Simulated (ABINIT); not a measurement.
# WSe2 (P6_3/mmc): a self-consistent loop beyond G0W0, cycle by cycle, part 2 of 3

Aim: iterate the self-energy on WSe2 (P6_3/mmc) and follow the gap from cycle to cycle.

ABINIT 10.8.3; PBE and many-body steps on it, plane waves. Known limits of the many-body steps: not at the basis limit; no spin-orbit coupling; coarse k mesh.

So far. Step 5 (evGW0, cycle 1): Against G0W0 in ABINIT (3×3×1 mesh, 174 bands, screening to 106.1 eV, Godby-Needs plasmon pole), the gap moves by +0.129 eV. This first cycle still uses the starting levels; it takes the full correction, at all points of the mesh, and its linearised value is 1.901 eV. Step 6 (evGW0, cycle 2): Against the cycle before, the gap moves by −0.073 eV.

The database entry behind the starting cell differs from later determinations by our own check (a about 0.2 % long), so it need not match the best structure at ambient conditions.

## 7. evGW0, cycle 3

Level of this step: evGW0 on PBE, plane waves, norm-conserving pseudopotentials (ABINIT).

run.abi reads:

```
acell 3*1.0 Angstrom
rprim 
  3.290000000028 -0.000000000007 0.000000000000
  -1.645000000008 2.849223578479 0.000000000000
  0.000000000000 0.000000000000 12.970000000000
ntypat 2
znucl 74 34
natom 6
typat 1 1 2 2 2 2
xred 
  0.333333333333 0.666666666667 0.250000000000
  0.666666666667 0.333333333333 0.750000000000
  0.333333333333 0.666666666667 0.621000000000
  0.666666666667 0.333333333333 0.121000000000
  0.333333333333 0.666666666667 0.879000000000
  0.666666666667 0.333333333333 0.379000000000
pp_dirpath "pseudos"
pseudos "W.upf, Se.upf"
ecut 58
ngkpt 3 3 1
nshiftk 1
shiftk 0 0 0
kptopt 1
chksymbreak 0
istwfk *1
occopt 1
irdwfk 1
optdriver 4
nband 174
gwcalctyp 10
ecutsigx 58
symsigma 1
nkptgw 3
kptgw 
  0.0000000000 0.0000000000 0.0000000000
  0.3333333333 0.0000000000 0.0000000000
  0.3333333333 0.3333333333 0.0000000000
bdgw 
  49 68
  49 68
  49 68
ecuteps 3.9
irdscr 1
ppmodel 1
irdqps 1
indata_prefix "in"
outdata_prefix "out"
tmpdata_prefix "tmp"
```

Launch:

```bash
OMP_NUM_THREADS=1 mpirun -n 4 abinit run.abi > log
```

The log of the run:

```text
.Version 10.8.3 of ABINIT. v10.8.2 released Aug 2026.

 Symmetries : space group P6_3/m m c (#194); Bravais hP (primitive hexag.)
[... echo of the input left out ...]
== DATASET  1 ==================================================================
-   mpi_nproc: 4, omp_nthreads: 1 (-1 if OMP is not activated)

--- !DatasetInfo
iteration_state: {dtset: 1, }
dimensions: {natom: 6, nkpt: 3, mband: 174, nsppol: 1, nspinor: 1, nspden: 1, mpw: 17365, }
cutoff_energies: {ecut:  58.0, pawecutdg:  -1.0, }
[...]
Convergence of QP corrections
 >>>>> For spin  1 <<<<<
.  kptgw no:  1; Maximum DeltaE = (   0.000   0.000) for band index: 17
.  kptgw no:  2; Maximum DeltaE = (   0.000   0.000) for band index: 20
.  kptgw no:  3; Maximum DeltaE = (  -0.001   0.000) for band index: 20

== END DATASET(S) ==============================================================
================================================================================

 -outvars: echo values of variables after computation  --------
           etotal      0.0000000000E+00
            nband         174
             nkpt           3
          spgroup         194
 [... the other variables as echoed above ...]

 Calculation completed.
```

It took 85 s on 4 MPI ranks of Arm Neoverse V1, shared host; peak memory 3.1 GiB; 5.7 min of CPU time.

This step gave:

| Property | Result |
| --- | --- |
| quasiparticle gap on the points computed | 1.970 eV |
| gap of the density functional on the mesh | 1.330 eV |
| k of the valence top | 0, 0, 0 |
| k of the conduction bottom | 0.3333, 0.3333, 0 |
| least direct quasiparticle gap on the computed points | 2.211 eV |

Against the cycle before, the gap moves by +0.013 eV.

## 8. evGW0, cycle 4

run.abi is that of step 7.

The log of the run:

```text
.Version 10.8.3 of ABINIT. v10.8.2 released Aug 2026.

 Symmetries : space group P6_3/m m c (#194); Bravais hP (primitive hexag.)
[... echo of the input left out ...]
== DATASET  1 ==================================================================
-   mpi_nproc: 4, omp_nthreads: 1 (-1 if OMP is not activated)

--- !DatasetInfo
iteration_state: {dtset: 1, }
dimensions: {natom: 6, nkpt: 3, mband: 174, nsppol: 1, nspinor: 1, nspden: 1, mpw: 17365, }
cutoff_energies: {ecut:  58.0, pawecutdg:  -1.0, }
[...]
Convergence of QP corrections
 >>>>> For spin  1 <<<<<
.  kptgw no:  1; Maximum DeltaE = (   0.000   0.000) for band index: 17
.  kptgw no:  2; Maximum DeltaE = (   0.000   0.000) for band index:  1
.  kptgw no:  3; Maximum DeltaE = (  -0.000   0.000) for band index: 20

== END DATASET(S) ==============================================================
================================================================================

 -outvars: echo values of variables after computation  --------
           etotal      0.0000000000E+00
            nband         174
             nkpt           3
          spgroup         194
 [... the other variables as echoed above ...]

 Calculation completed.
```

The job ended after 86 s (4 MPI ranks; peak memory 3.1 GiB; 5.7 min of CPU time).

Numbers from this step:

| Quantity | Value |
| --- | --- |
| quasiparticle gap on the points computed | 1.968 eV |
| gap of the density functional on the mesh | 1.330 eV |
| k of the valence top | 0, 0, 0 |
| k of the conduction bottom | 0.3333, 0.3333, 0 |
| least direct quasiparticle gap on the computed points | 2.208 eV |

Against the cycle before, the gap moves by −0.002 eV.

## 9. Screening, 3×3×1 mesh, 174 bands, screening to 106.1 eV

This step: RPA screening on PBE, plane waves, norm-conserving pseudopotentials.

Edit run.abi of step 8 so:

```diff
@@ -27,20 +27,13 @@
 irdwfk 1
-optdriver 4
+optdriver 3
 nband 174
+ecuteps 3.9
+inclvkb 2
+awtr 1
+symchi 1
 gwcalctyp 10
-ecutsigx 58
-symsigma 1
-nkptgw 3
-kptgw 
-  0.0000000000 0.0000000000 0.0000000000
-  0.3333333333 0.0000000000 0.0000000000
-  0.3333333333 0.3333333333 0.0000000000
-bdgw 
-  49 68
-  49 68
-  49 68
-ecuteps 3.9
-irdscr 1
-ppmodel 1
-irdqps 1
+mbpt_sciss 0.593 eV
+nqptdm 1
+qptdm 
+  0 0 0
 indata_prefix "in"
```

The log of the run:

```text
.Version 10.8.3 of ABINIT. v10.8.2 released Aug 2026.

 Symmetries : space group P6_3/m m c (#194); Bravais hP (primitive hexag.)
[... echo of the input left out ...]
== DATASET  1 ==================================================================
-   mpi_nproc: 4, omp_nthreads: 1 (-1 if OMP is not activated)

--- !DatasetInfo
iteration_state: {dtset: 1, }
dimensions: {natom: 6, nkpt: 3, mband: 174, nsppol: 1, nspinor: 1, nspden: 1, mpw: 17365, }
cutoff_energies: {ecut:  58.0, pawecutdg:  -1.0, }
electrons: {nelect:   1.24000000E+02, charge:   0.00000000E+00, occopt:   1.00000000E+00, tsmear:   1.00000000E-02, }

 SCREENING: Calculation of the susceptibility and dielectric matrices

 Based on a program developped by R.W. Godby, V. Olevano, G. Onida, and L. Reining.
 Incorporated in ABINIT by V. Olevano, G.-M. Rignanese, and M. Torrent.
.Using double precision arithmetic ; gwpc =  8

[... cell and pseudopotentials left out ...]
--------------------------------------------------------------------------------

 ==== K-mesh for the wavefunctions ====
 Number of points in the irreducible wedge :     3
[... list of points left out ...]
 Together with 24 symmetry operations and time-reversal symmetry
 yields     9 points in the full Brillouin Zone.

 ==== Q-mesh for the screening function ====
 Number of points in the irreducible wedge :     3
[... list of points left out ...]
 Together with 24 symmetry operations and time-reversal symmetry
 yields     9 points in the full Brillouin Zone.

 setmesh: FFT mesh size selected  =    24x   24x  108
          total number of points  =        62208

 vcoul_init : cutoff-mode = AUXILIARY_FUNCTION
 q-points for optical limit:   1
     1)      0.000010    0.000020    0.000030

 Dielectric matrix will be calculated only for some
 selected q points provided by the user through the input variables
 nqptdm and qptdm

- screening: taking advantage of time-reversal symmetry
- Maximum band index for partially occupied states nbvw = 62
- Remaining bands to be divided among processors   nbcw = 112
- Number of bands treated by each node ~28

 rdqps: reading QP wavefunctions of the previous step
        looking for file in_QPS
 file not found, 1st iteration initialized with KS eigenelements

 screening : performing a first self-consistency
 update of the energies in W by a scissor operator
 applying a scissor operator of [eV] :   0.593

 Number of electrons calculated from density =  124.0000; Expected =  124.0000
 average of density, n =  0.151134
 r_s =    1.1646
 omega_plasma =   37.5005 [eV]

 calculating chi0 at frequencies [eV] :
  1    0.000000E+00    0.000000E+00
  2    0.000000E+00    3.750049E+01

--------------------------------------------------------------------------------
  q-point number  1        q = ( 0.000000, 0.000000, 0.000000) [r.l.u.]
--------------------------------------------------------------------------------
[... chi0 elements left out ...]
 For q-point:  0.000010 0.000020 0.000030
  dielectric constant =  15.7620
  dielectric constant without local fields =  17.2521

  Average fulfillment of the sum rule on Im[epsilon] for q-point    1 :     41.93  [%]
[... wings left out ...]
== END DATASET(S) ==============================================================
================================================================================

 -outvars: echo values of variables after computation  --------
           etotal      0.0000000000E+00
            nband         174
             nkpt           3
          spgroup         194
 [... the other variables as echoed above ...]

 Calculation completed.
```

Wall time 1.8 min (4 MPI ranks); peak memory 2.5 GiB; 7.3 min of CPU time.

This step gave:

| Quantity | Value |
| --- | --- |
| ε∞ with local fields, on this mesh, along the program's q direction | 15.76 |
| the same without local fields | 17.25 |
| plasma frequency | 37.50 eV |
| plane waves in the screening matrix | 291 |

This screening uses the functional's bands under a rigid shift, the mean opening of the cycle before.

## 10. Screening, 3×3×1 mesh, 174 bands, screening to 106.1 eV

This step: RPA screening on PBE from quasiparticle energies, plane waves, norm-conserving pseudopotentials.

Edit run.abi of step 9 so:

```diff
@@ -33,7 +33,8 @@
 symchi 1
+irdqps 1
 gwcalctyp 10
-mbpt_sciss 0.593 eV
-nqptdm 1
+nqptdm 2
 qptdm 
-  0 0 0
+  0.3333333333 0.0000000000 0.0000000000
+  0.3333333333 0.3333333333 0.0000000000
 indata_prefix "in"
```

mrgscr.stdin reads:

```
2
merged
q0_SCR
out_SCR
1
```

Launch:

```bash
OMP_NUM_THREADS=1 mpirun -n 4 abinit run.abi > log; mrgscr < mrgscr.stdin
```

The log of the run:

```text
.Version 10.8.3 of ABINIT. v10.8.2 released Aug 2026.

 Symmetries : space group P6_3/m m c (#194); Bravais hP (primitive hexag.)
[... echo of the input left out ...]
== DATASET  1 ==================================================================
-   mpi_nproc: 4, omp_nthreads: 1 (-1 if OMP is not activated)

--- !DatasetInfo
iteration_state: {dtset: 1, }
dimensions: {natom: 6, nkpt: 3, mband: 174, nsppol: 1, nspinor: 1, nspden: 1, mpw: 17365, }
cutoff_energies: {ecut:  58.0, pawecutdg:  -1.0, }
[...]
q-point number  2        q = ( 0.333333, 0.333333, 0.000000) [r.l.u.]
--------------------------------------------------------------------------------
[... chi0 elements left out ...]
  Average fulfillment of the sum rule on Im[epsilon] for q-point    3 :     36.90  [%]

== END DATASET(S) ==============================================================
================================================================================

 -outvars: echo values of variables after computation  --------
           etotal      0.0000000000E+00
            nband         174
             nkpt           3
          spgroup         194
 [... the other variables as echoed above ...]

 Calculation completed.
```

It took 31 s on 4 MPI ranks; peak memory 1.9 GiB; 2 min of CPU time.

This step gave:

- plasma frequency: 37.50 eV
- plane waves in the screening matrix: 291

This screening reads the quasiparticle levels of the cycle before.

## 11. evGW, cycle 1

This step: evGW on PBE, plane waves, norm-conserving pseudopotentials.

Edit run.abi of step 10 so:

```diff
@@ -27,14 +27,20 @@
 irdwfk 1
-optdriver 3
+optdriver 4
 nband 174
-ecuteps 3.9
-inclvkb 2
-awtr 1
-symchi 1
-irdqps 1
 gwcalctyp 10
-nqptdm 2
-qptdm 
+ecutsigx 58
+symsigma 1
+nkptgw 3
+kptgw 
+  0.0000000000 0.0000000000 0.0000000000
   0.3333333333 0.0000000000 0.0000000000
   0.3333333333 0.3333333333 0.0000000000
+bdgw 
+  49 68
+  49 68
+  49 68
+ecuteps 3.9
+irdscr 1
+ppmodel 1
+irdqps 1
 indata_prefix "in"
```

Launch:

```bash
OMP_NUM_THREADS=1 mpirun -n 4 abinit run.abi > log
```

The log of the run:

```text
.Version 10.8.3 of ABINIT. v10.8.2 released Aug 2026.

 Symmetries : space group P6_3/m m c (#194); Bravais hP (primitive hexag.)
[... echo of the input left out ...]
== DATASET  1 ==================================================================
-   mpi_nproc: 4, omp_nthreads: 1 (-1 if OMP is not activated)

--- !DatasetInfo
iteration_state: {dtset: 1, }
dimensions: {natom: 6, nkpt: 3, mband: 174, nsppol: 1, nspinor: 1, nspden: 1, mpw: 17365, }
cutoff_energies: {ecut:  58.0, pawecutdg:  -1.0, }
[...]
Convergence of QP corrections
 >>>>> For spin  1 <<<<<
.  kptgw no:  1; Maximum DeltaE = (   0.000   0.000) for band index: 15
.  kptgw no:  2; Maximum DeltaE = (   0.000   0.000) for band index:  1
.  kptgw no:  3; Maximum DeltaE = (   0.000   0.000) for band index:  1

== END DATASET(S) ==============================================================
================================================================================

 -outvars: echo values of variables after computation  --------
           etotal      0.0000000000E+00
            nband         174
             nkpt           3
          spgroup         194
 [... the other variables as echoed above ...]

 Calculation completed.
```

The job ended after 84 s (4 MPI ranks; peak memory 3.2 GiB).

This step gave:

| Property | Result |
| --- | --- |
| quasiparticle gap on the points computed | 2.032 eV |
| gap of the density functional on the mesh | 1.330 eV |
| k of the valence top | 0, 0, 0 |
| k of the conduction bottom | 0.3333, 0.3333, 0 |
| least direct quasiparticle gap on the computed points | 2.275 eV |

Against G0W0 in ABINIT (3×3×1 mesh, 174 bands, screening to 106.1 eV, Godby-Needs plasmon pole), the gap moves by +0.131 eV.

## 12. Screening, 3×3×1 mesh, 174 bands, screening to 106.1 eV

This step: RPA screening on PBE, plane waves, norm-conserving pseudopotentials.

Edit run.abi of step 11 so:

```diff
@@ -27,20 +27,13 @@
 irdwfk 1
-optdriver 4
+optdriver 3
 nband 174
+ecuteps 3.9
+inclvkb 2
+awtr 1
+symchi 1
 gwcalctyp 10
-ecutsigx 58
-symsigma 1
-nkptgw 3
-kptgw 
-  0.0000000000 0.0000000000 0.0000000000
-  0.3333333333 0.0000000000 0.0000000000
-  0.3333333333 0.3333333333 0.0000000000
-bdgw 
-  49 68
-  49 68
-  49 68
-ecuteps 3.9
-irdscr 1
-ppmodel 1
-irdqps 1
+mbpt_sciss 0.677 eV
+nqptdm 1
+qptdm 
+  0 0 0
 indata_prefix "in"
```

The log of the run:

```text
.Version 10.8.3 of ABINIT. v10.8.2 released Aug 2026.

 Symmetries : space group P6_3/m m c (#194); Bravais hP (primitive hexag.)
[... echo of the input left out ...]
== DATASET  1 ==================================================================
-   mpi_nproc: 4, omp_nthreads: 1 (-1 if OMP is not activated)

--- !DatasetInfo
iteration_state: {dtset: 1, }
dimensions: {natom: 6, nkpt: 3, mband: 174, nsppol: 1, nspinor: 1, nspden: 1, mpw: 17365, }
cutoff_energies: {ecut:  58.0, pawecutdg:  -1.0, }
[...]
[... chi0 elements left out ...]
 For q-point:  0.000010 0.000020 0.000030
  dielectric constant =  15.4232
  dielectric constant without local fields =  16.8518

  Average fulfillment of the sum rule on Im[epsilon] for q-point    1 :     42.16  [%]
[... wings left out ...]
== END DATASET(S) ==============================================================
================================================================================

 -outvars: echo values of variables after computation  --------
           etotal      0.0000000000E+00
            nband         174
             nkpt           3
          spgroup         194
 [... the other variables as echoed above ...]

 Calculation completed.
```

The job ended after 1.8 min (4 MPI ranks; peak memory 2.5 GiB; 7.3 min of CPU time).

This step gave:

```yaml
eps_infinity_with_local_fields_on_this_mesh_along_the_program_s_q_direction: 15.42
the_same_without_local_fields: 16.85
plasma_frequency: 37.50 eV
plane_waves_in_the_screening_matrix: 291
```

This screening uses the functional's bands under a rigid shift, the mean opening of the cycle before.

[end of part 2 of 3]

[Paths, hosts, dates, memory and timing lines, banners, echoed tables and standing remarks are left out of the program output.]

[Logs are printed without paths, hosts, clocks, repeated set-up lines and the standing remarks that a program may print on its own settings, such as how far it seeks lower states.]

[Runs of the session that timed out or met a known fault of the program may be left out.]

[Hosts, paths, dates, database ids (printed as entryN), source tags and the programs' standing remarks are cut or masked in the printed files.]

[G0W0 gaps are taken among the corrected bands and points alone; a level outside them can change the order at an edge.]

[Where the unnamed code stands beside ABINIT at settings called matched, ABINIT's density can come from a denser mesh and the files from another edition; pairs whose starting gaps differed by over 0.03 eV were left out, so agreement reads better than it is.]
